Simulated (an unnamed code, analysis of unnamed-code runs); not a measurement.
# Charge state +1 of V_O (F centre) in CaO (Fm-3m)

Wanted: the geometry of V_O (F centre) at charge +1 in CaO (Fm-3m), and the states that it brings. We take a cell of 64 host atoms with 1 O taken out.

Method: plane-wave PAW DFT, PBE; relaxation and single points of a defect supercell at fixed charge in a uniform background, in the unnamed code.

### 1. The starting structure

The cell holds 63 atoms: 32 Ca and 31 O. Cell: a = 9.661 Å, b = 9.661 Å, c = 9.661 Å, α = 90.0°, β = 90.0°, γ = 90.0°. It derives from CaO (space group Fm-3m). Nearest the centre at fractional (0.250, 0.500, 0.500): Ca28 at 2.42 Å, Ca27 at 2.42 Å, Ca25 at 2.42 Å, Ca19 at 2.42 Å, Ca12 at 2.42 Å, Ca56 at 2.42 Å, O31 at 3.42 Å, O24 at 3.42 Å. The cell carries charge +1.

Coordinates:

```xyz
63
Lattice="9.6614 0.0000 0.0000 0.0000 9.6614 0.0000 0.0000 0.0000 9.6614" Properties=species:S:1:pos:R:3 pbc="T T T"
Ca    0.0000    0.0000    0.0000
Ca    0.0000    2.4153    2.4153
Ca    2.4153    0.0000    2.4153
Ca    2.4153    2.4153    0.0000
O     0.0000    0.0000    2.4153
O     0.0000    2.4153    0.0000
O     2.4153    0.0000    0.0000
O     2.4153    2.4153    2.4153
Ca    0.0000    0.0000    4.8307
Ca    0.0000    2.4153    7.2460
Ca    2.4153    0.0000    7.2460
Ca    2.4153    2.4153    4.8307
O     0.0000    0.0000    7.2460
O     0.0000    2.4153    4.8307
O     2.4153    0.0000    4.8307
O     2.4153    2.4153    7.2460
Ca    0.0000    4.8307    0.0000
Ca    0.0000    7.2460    2.4153
Ca    2.4153    4.8307    2.4153
Ca    2.4153    7.2460    0.0000
O     0.0000    4.8307    2.4153
O     0.0000    7.2460    0.0000
O     2.4153    4.8307    0.0000
O     2.4153    7.2460    2.4153
Ca    0.0000    4.8307    4.8307
Ca    0.0000    7.2460    7.2460
Ca    2.4153    4.8307    7.2460
Ca    2.4153    7.2460    4.8307
O     0.0000    4.8307    7.2460
O     0.0000    7.2460    4.8307
O     2.4153    7.2460    7.2460
Ca    4.8307    0.0000    0.0000
Ca    4.8307    2.4153    2.4153
Ca    7.2460    0.0000    2.4153
Ca    7.2460    2.4153    0.0000
O     4.8307    0.0000    2.4153
O     4.8307    2.4153    0.0000
O     7.2460    0.0000    0.0000
O     7.2460    2.4153    2.4153
Ca    4.8307    0.0000    4.8307
Ca    4.8307    2.4153    7.2460
Ca    7.2460    0.0000    7.2460
Ca    7.2460    2.4153    4.8307
O     4.8307    0.0000    7.2460
O     4.8307    2.4153    4.8307
O     7.2460    0.0000    4.8307
O     7.2460    2.4153    7.2460
Ca    4.8307    4.8307    0.0000
Ca    4.8307    7.2460    2.4153
Ca    7.2460    4.8307    2.4153
Ca    7.2460    7.2460    0.0000
O     4.8307    4.8307    2.4153
O     4.8307    7.2460    0.0000
O     7.2460    4.8307    0.0000
O     7.2460    7.2460    2.4153
Ca    4.8307    4.8307    4.8307
Ca    4.8307    7.2460    7.2460
Ca    7.2460    4.8307    7.2460
Ca    7.2460    7.2460    4.8307
O     4.8307    4.8307    7.2460
O     4.8307    7.2460    4.8307
O     7.2460    4.8307    4.8307
O     7.2460    7.2460    7.2460
```

Screening for the image-charge correction: ε∞ = 3.79, ε0 = 16.73, from a response run on this crystal (DFPT, PBE) at that run's own cell.

The cell's shortest repeat is 9.7 Å.

The run is spin-polarised, with the moment locked to 1 μB.

### 2. Geometry, PBE

Random displacements of about 0.05 Å break the site symmetry at the start, so that the relaxation can reach a distorted minimum if there is one. Forces are taken at the zone centre alone. The cell holds 1 electron fewer than the neutral one, with a uniform background that keeps it neutral on the whole. The electron count is odd, so at least one spin is unpaired; this run locks the moment at 1 μB.

Input file qp1_M1.relax_smeared/input.yaml:

```yaml
crystal:
  lattice:
    - [4.83068807, 0.0, 0.0]
    - [0.0, 4.83068807, 0.0]
    - [0.0, 0.0, 4.83068807]
  atoms:
    - { symbol: Ca, position: [0.0, 0.0, 0.0] }
    - { symbol: Ca, position: [0.0, 0.5, 0.5] }
    - { symbol: Ca, position: [0.5, 0.0, 0.5] }
    - { symbol: Ca, position: [0.5, 0.5, 0.0] }
    - { symbol: O, position: [0.0, 0.0, 0.5] }
    - { symbol: O, position: [0.0, 0.5, 0.0] }
    - { symbol: O, position: [0.5, 0.0, 0.0] }
    - { symbol: O, position: [0.5, 0.5, 0.5] }
  supercell: [2, 2, 2]
  defects: [{ vacancy: 30 }]
total_charge: 1
basis:
  ecutwfc: 420
  xc_grid: 2
hamiltonian:
  xc: pbe
kpoints:
  mp_grid: { grid: [1, 1, 1] }
magnetization:
  spin_polarized: true
  initial_magnetization: 1
  spin_locking: { lock_magnetization: hard }
scf:
  occupations: { method: fermi_dirac, width: 0.01 }
  max_iter: 60
output:
  forces: true
  charged_corrections: { epsilon: 3.79, static_epsilon: 16.73 }
relax:
  f_tol: 0.01
  max_steps: 80
  random_displacement: { amplitude: 0.05, seed: 7 }
checkpoint:
  write: "../qp1_M1.relax_smeared.run"
  compress: false
  write_wavefunctions: true
  write_every: 100000
```

Command:

```
$ dft run input.yaml --threads 8 --pin off --max-ram 14131MiB --backend cpu --events-out ev --progress --plain --runs-dir out
```

Numbers of over 12 decimals in the logs are rounded to 6 here.

Output:

```text
[... repeated set-up lines and file paths are left out, and long positions are rounded to six places ...]
Engine: dft, aarch64-unknown-linux-gnu
Pseudopotentials: kind: paw
Pseudopotential: Ca, paw, valence charge 10, recommended cutoff 420 eV (normal), Ca.paw
Pseudopotential: O, paw, valence charge 6, recommended cutoff 420 eV (normal), O.paw
Functional definition: PBE
  parameter kappa = 0.804
  parameter beta = 0.066725
  exchange = pbe_x(kappa = kappa, mu = beta*pi^2/3)
  correlation = pbe_c(beta = beta)
Crystal: 63 atoms, lattice volume = 901.814 Å³
Basis set: ecut = 420 eV, 17557 PW (Γ), exchange–correlation on 144×144×144 points (8 copies of the dense FFT grid, shifted against one another)
Bands: 316, of which v1, the nominal top of the filled ones, is band 253 counted from 1 (252 counted from 0)
Symmetry: 1 space group operations
k-points: 1
Non-local potential: Ca, projectors of the file, l = 0: 3, l = 1: 2, l = 2: 2
Non-local potential: O, projectors of the file, l = 0: 2, l = 1: 2, l = 2: 1
PAW form: soft (Blöchl's): semilocal exchange-correlation on the pseudo side does not see the compensation charge
PAW one-centre angular grid: Ca, 110 points (default); XC on 64 Gauss nodes
PAW one-centre angular grid: O, 110 points (default); XC on 64 Gauss nodes
Initial density: superposition of atomic densities (chi_scale 0.1, normalization cell, long waves kept (reshape's long-wave potential 0.38 eV rms))
Starting moments: Σ|m| = 1 μB on 63 of 63 sites
Initial wavefunctions: pseudopotential atomic-orbital guess
Functional: x = pbe(κ = 0.804, μ = 0.219515), c = pbe(β = 0.066725)
SCF iter   1: F=—  HF=-75862.626321 eV  |F-HF|=—  |Δ(HF+E_count)|=         —  Δρ=5.15e-2 (↑4.94e-2 ↓5.15e-2)  dr2=9.51e1  dr2_m=2.58e-2  M=1.000 μB ∫|m|=1.031 μB  β_m=0.30  ethr=3.10e-3  ⟨swp⟩=7.0  Hψ=2640  notcnv=0  defer=98
preconditioner: auto → Resta (q_TF=auto, 2.477 Å⁻¹)  ε∞=3.5  [insulator: Δε(μ)=1.704 eV  Ē_g=16.575 eV  σ=0.010 eV  W_gap=0.51  n_scr=250 (ndim 8)  ℏωp=26.0 eV  f_vac=0.000  D(μ)=61.95/eV (n_scr^D=690)  ε∞_Penn≈3.5]
spin=Collinear: Resta preconditioning applied to the charge; magnetization (m = ρ↑ − ρ↓) channel mixes plain (no charge-response kernel on spin).
SCF iter   2: F=—  HF=-75844.661809 eV  |F-HF|=—  |Δ(HF+E_count)|=    1.80e1  Δρ=1.91e-2 (↑1.83e-2 ↓1.91e-2)  dr2=1.42e1  dr2_m=6.58e-2  M=1.000 μB ∫|m|=1.096 μB  β_m=0.35  ethr=3.10e-3  ⟨swp⟩=4.0  Hψ=1256  notcnv=0  defer=110
SCF iter   3: F=—  HF=-75842.374839 eV  |F-HF|=—  |Δ(HF+E_count)|=    2.29e0  Δρ=1.17e-2 (↑1.12e-2 ↓1.17e-2)  dr2=5.47e0  dr2_m=2.74e-2  M=1.000 μB ∫|m|=1.077 μB  β_m=0.59  ethr=2.81e-3  ⟨swp⟩=2.5  Hψ=739  notcnv=0  defer=118
SCF iter   4: F=—  HF=-75842.242762 eV  |F-HF|=—  |Δ(HF+E_count)|=   1.32e-1  Δρ=3.70e-3 (↑3.64e-3 ↓3.70e-3)  dr2=4.00e-1  dr2_m=6.73e-4  M=1.000 μB ∫|m|=1.050 μB  β_m=0.67  ethr=1.08e-3  ⟨swp⟩=3.0  Hψ=1031  notcnv=0  defer=118
SCF iter   5: F=—  HF=-75842.381038 eV  |F-HF|=—  |Δ(HF+E_count)|=   1.38e-1  Δρ=2.24e-3 (↑2.23e-3 ↓2.24e-3)  dr2=1.64e-1  dr2_m=8.17e-5  M=1.000 μB ∫|m|=1.045 μB  β_m=0.61  ethr=7.91e-5  ⟨swp⟩=3.0  Hψ=881  notcnv=0  defer=117
SCF iter   6: F=—  HF=-75842.386252 eV  |F-HF|=—  |Δ(HF+E_count)|=   5.21e-3  Δρ=3.93e-4 (↑3.57e-4 ↓3.93e-4)  dr2=5.57e-3  dr2_m=1.66e-5  M=1.000 μB ∫|m|=1.040 μB  β_m=0.79  ethr=3.24e-5  ⟨swp⟩=3.0  Hψ=885  notcnv=0  defer=117
SCF iter   7: F=—  HF=-75842.391691 eV  |F-HF|=—  |Δ(HF+E_count)|=   5.44e-3  Δρ=1.46e-4 (↑1.46e-4 ↓1.43e-4)  dr2=6.07e-4  dr2_m=2.94e-6  M=1.000 μB ∫|m|=1.039 μB  β_m=0.79  ethr=1.10e-6  ⟨swp⟩=2.0  Hψ=1030  notcnv=0  defer=117
SCF iter   8: F=—  HF=-75842.393860 eV  |F-HF|=—  |Δ(HF+E_count)|=   2.17e-3  Δρ=8.72e-5 (↑8.72e-5 ↓8.57e-5)  dr2=2.22e-4  dr2_m=2.69e-7  M=1.000 μB ∫|m|=1.039 μB  β_m=0.66  ethr=1.20e-7  ⟨swp⟩=2.0  Hψ=916  notcnv=0  defer=117
SCF iter   9: F=—  HF=-75842.393831 eV  |F-HF|=—  |Δ(HF+E_count)|=   2.89e-5  Δρ=1.74e-5 (↑1.52e-5 ↓1.74e-5)  dr2=7.96e-6  dr2_m=6.20e-8  M=1.000 μB ∫|m|=1.039 μB  β_m=0.69  ethr=4.40e-8  ⟨swp⟩=2.0  Hψ=758  notcnv=0  defer=117
SCF iter  10: F=-75842.393832 eV  HF=-75842.393833 eV  |F-HF|=5.12e-8  |Δ(HF+E_count)|=   1.78e-6  Δρ=6.43e-6 (↑6.43e-6 ↓5.92e-6)  dr2=1.34e-6  dr2_m=1.14e-8  M=1.000 μB ∫|m|=1.040 μB  ethr=4.95e-10  ⟨swp⟩=3.5  Hψ=1649  notcnv=0
SCF 1 converged in 10 iterations: F = -75842.393832 eV  dr2 = 1.34e-6
  greatest PAW one-centre occupation: 0.995 electrons in one spin orbital (limit 2), on the Ca atom at site 27 (counted from 0), in its partial waves of l = 0
relax step   1: F+E_penalty+E_count = -75842.39383249 eV  Δ(F+E_penalty+E_count) = +0.000e0 eV  max|allowed force component| = 1.812e0 eV/Å  Δτ_max = 0.0000 Å  (10 SCF iters, dr2 threshold 2.50e-6 eV, accepted)
[... the SCF cycles and remarks between the steps are left out from here to the last step ...]
relax step   2: F+E_penalty+E_count = -75843.31355159 eV  Δ(F+E_penalty+E_count) = -9.197e-1 eV  max|allowed force component| = 9.277e-1 eV/Å  Δτ_max = 0.1949 Å  (7 SCF iters, dr2 threshold 1.00e-4 eV, accepted)
relax step   3: F+E_penalty+E_count = -75843.59704961 eV  Δ(F+E_penalty+E_count) = -2.835e-1 eV  max|allowed force component| = 4.918e-2 eV/Å  Δτ_max = 0.0765 Å  (6 SCF iters, dr2 threshold 5.38e-5 eV, accepted)
relax step   4: F+E_penalty+E_count = -75843.59841795 eV  Δ(F+E_penalty+E_count) = -1.368e-3 eV  max|allowed force component| = 1.922e-3 eV/Å  Δτ_max = 0.0044 Å  (6 SCF iters, dr2 threshold 1.51e-7 eV, accepted)
iter 1 solved again at ethr=1.76e-11 eV; its pass at ethr=3.10e-3 eV (dr2=8.89e-8 eV) is discarded
SCF iter   1: F=—  HF=-75843.598418 eV  |F-HF|=—  |Δ(HF+E_count)|=         —  Δρ=1.79e-6 (↑1.79e-6 ↓1.79e-6)  dr2=9.11e-8  dr2_m=8.53e-11  M=1.000 μB ∫|m|=1.031 μB  β_m=0.30  ethr=1.76e-11  ⟨swp⟩=1.0  Hψ=1752  notcnv=0  defer=115
SCF iter   2: F=-75843.598418 eV  HF=-75843.598418 eV  |F-HF|=9.50e-9  |Δ(HF+E_count)|=   8.18e-9  Δρ=7.21e-7 (↑7.04e-7 ↓7.21e-7)  dr2=1.29e-8  dr2_m=5.26e-11  M=1.000 μB ∫|m|=1.031 μB  ethr=1.76e-11  ⟨swp⟩=3.0  Hψ=1267  notcnv=0
SCF 5 converged in 2 iterations: F = -75843.598418 eV  dr2 = 1.29e-8
relax step   5: F+E_penalty+E_count = -75843.59841800 eV  Δ(F+E_penalty+E_count) = -4.984e-8 eV  max|allowed force component| = 1.915e-3 eV/Å  Δτ_max = 0.0000 Å  (2 SCF iters, accepted)
NSCF: frozen V_eff on 1 k-points
the band table was solved once a step of the walk had ended and its energy, with any forces and stress, was formed, with the checks that follow a solve (2651 applications of the Hamiltonian). They found nothing against the state; [...]
SCF converged after 2 iterations
Magnetization: 1.0000 μB (253.0000 up, 252.0000 down)
Absolute magnetization: 1.0339 μB (∫|ρ↑−ρ↓|, with the PAW one-centre terms)
Spin contamination: 0.0014 ħ² per cell (⟨S²⟩ above its minimum at these occupations)
Per-site moments (μB) at R_I (Å): [(2.9797329174877104e-5, 0.991356), (-9.229666139439673e-6, 0.995151), (0.000513267, 0.984774), [... 60 left out ...]
Free energy (F): -75843.598418 eV
Harris-Foulkes:  -75843.598418 eV  (|F-HF|=9.50e-9)
Internal energy: -75843.598418 eV  (E = F + TS)
E sigma→0 (E₀):  -75843.598418 eV
Fermi energy:    9.717089 (↑ 10.083144, ↓ 8.947373) eV
--- Per-component energies (eV) ---
  E_band       = -3364.064292
  E_kinetic    = 14400.890052
  E_local      = -29164.825402  (includes V_loc(G=0)·N_el)
  E_nonlocal   = 3516.840537
  E_hartree    = 9761.521052
  E_xc         = -6738.553282
  E_vxc        = -8475.796065  (∫ρ·V_xc dr)
  E_paw        = -32362.332479  (= ΣΔE_a)
  E_vpaw       = -3164.286695  (= ΣTr[D̂ρ^β])
  E_aug_tail   = 0.074224  (compensation charges beyond the density's cutoff)
  E_ewald      = -35257.213119
  E_smearing   = -0.000000  (= −TS)
  E_closure    = 0.000000  (closes the sum)
  E_deformation_potential = 18.781919  (in the stress; not in F)
  Σ components = -75843.598418   (vs F -75843.598418, Δ=0.00e0)
--- Forces (eV/Å), atoms counted from 1 ---
  atom   1  Ca     0.00023847     0.00076365     0.00000882
  atom   2  Ca    -0.00031697     0.00057268     0.00023460
  [... 9 atoms left out ...]
  atom  12  Ca    -0.00035303    -0.00160438     0.00008397
  [... 6 atoms left out ...]
  atom  19  Ca    -0.00056230     0.00026540    -0.00152122
  [... 1 atom left out ...]
  atom  21  O      0.00006797    -0.00071303     0.00000509
  [... 2 atoms left out ...]
  atom  24  O      0.00032493    -0.00011375    -0.00018593
  atom  25  Ca    -0.00173586     0.00010589    -0.00012821
  [... 1 atom left out ...]
  atom  27  Ca     0.00056912     0.00056550     0.00176498
  atom  28  Ca    -0.00038398     0.00191269    -0.00013356
  [... 2 atoms left out ...]
  atom  31  O      0.00043954    -0.00020841     0.00017705
  [... 24 atoms left out ...]
  atom  56  Ca     0.00180050     0.00015360     0.00060888
  [... 3 atoms left out ...]
  atom  60  O      0.00007772    -0.00062827    -0.00020280
  [... 3 atoms left out ...]
  max |Σ_I F_I| component: 1.49e-4 eV/Å
--- Charged-cell corrections in eV (Makov–Payne, q = +1.000 e, ε = 16.730) ---
  F (periodic)     = -75843.598418  (uncorrected; the corrections below are reported, never added to it)
  E_corr1          = +0.126384  (monopole, q²α_M/2εL)
  F Makov-Payne    = -75843.472034  (F + E_corr1; no measured alignment; for a localised charge, not one spread in a band: unchecked)
  no potential alignment in this run, which stands beside a crystal: run the host's input off dft write-host-input, and read the two finished runs by dft place-levels (neither reads a slab, a wire or a sheet, whose cell leaves a vacuum)
--- Band table (eV) ---
  k-point 0 ↑: bands = ["-30.3177", "-30.2856", "-30.2855", "-30.2855", [... 308 left out ...] "15.1298", "15.1298", "15.1664", "15.1664"]
  k-point 0 ↓: bands = ["-30.2956", "-30.2620", "-30.2620", "-30.2588", [... 308 left out ...] "15.1404", "15.1405", "15.1700", "15.1701"]
--- Relaxed structure (5 steps of the walk, 5 accepted, 0 SCFs on fresh bases) ---
  F+E_penalty+E_count = -75843.59841800 eV   max|allowed force component| = 1.915e-3 eV/Å
  atoms:
    - { symbol: Ca, position: [-0.000819, -0.000652, -0.000137] }
    - { symbol: Ca, position: [0.000740, 0.249639, 0.250153] }
    [... 9 atoms left out ...]
    - { symbol: Ca, position: [0.250447, 0.236427, 0.499867] }
    [... 6 atoms left out ...]
    - { symbol: Ca, position: [0.250451, 0.499356, 0.236935] }
    [... 1 atom left out ...]
    - { symbol: O, position: [0.002441, 0.499377, 0.251872] }
    [... 2 atoms left out ...]
    - { symbol: O, position: [0.250433, 0.747366, 0.251877] }
    - { symbol: Ca, position: [-0.012484, 0.499355, 0.499868] }
    [... 1 atom left out ...]
    - { symbol: Ca, position: [0.250436, 0.499354, 0.762800] }
    - { symbol: Ca, position: [0.250448, 0.762284, 0.499872] }
    [... 2 atoms left out ...]
    - { symbol: O, position: [0.250426, 0.747369, 0.747868] }
    [... 24 atoms left out ...]
    - { symbol: Ca, position: [0.513379, 0.499356, 0.499863] }
    [... 3 atoms left out ...]
    - { symbol: O, position: [0.498434, 0.499379, 0.747876] }
    [... 3 atoms left out ...]
```

Wall time 36 s (8 threads of Arm Neoverse V1, shared host); peak memory 1.9 GiB.

The steps of the relaxation:

```csv
step,energy less that of the first step (eV),largest force component (eV/Å)
1,0.0000,1.8116
2,-0.9197,0.9277
3,-1.2032,0.0492
4,-1.2046,0.0019
5,-1.2046,0.0019
```

The atoms that moved most (Å, from the sites as typed, ahead of the random displacement, the mean shift of all atoms taken out):

```csv
atom,dx,dy,dz,length
Ca56,0.125,0.000,0.000,0.125
Ca19,0.000,0.000,-0.125,0.125
Ca12,0.000,-0.125,0.000,0.125
Ca27,0.000,0.000,0.125,0.125
Ca25,-0.125,0.000,0.000,0.125
Ca28,0.000,0.125,0.000,0.125
Ca48,0.028,0.000,0.000,0.028
Ca43,0.000,-0.028,0.000,0.028
```

The largest force component ends at 0.0019 eV/Å, within the tolerance of 0.01 eV/Å. The energy fell by 1.20 eV, counted from the randomly displaced start.

The atoms nearest to the centre after the run:

```csv
atom,distance (Å)
Ca28,2.534
Ca25,2.536
Ca27,2.539
Ca19,2.542
Ca56,2.545
Ca12,2.546
O30,3.381
O31,3.383
O29,3.385
O24,3.385
O21,3.386
O61,3.387
O14,3.390
O60,3.391
O16,3.392
O52,3.392
```

(Continued in part 2 of 2.)

[Logs are printed without paths, hosts, clocks, repeated set-up lines and the standing remarks that a program may print on its own settings, such as how far it seeks lower states.]

[Hosts, paths, dates, database ids (printed as entryN), source tags and the programs' standing remarks are cut or masked in the printed files.]

[A defect's name tells the site on which it was built; relaxed atoms can leave that site.]

[For some hosts the program warned that the k-mesh of the response run may be too coarse for force constants and the static dielectric constant; such warnings are not shown here.]
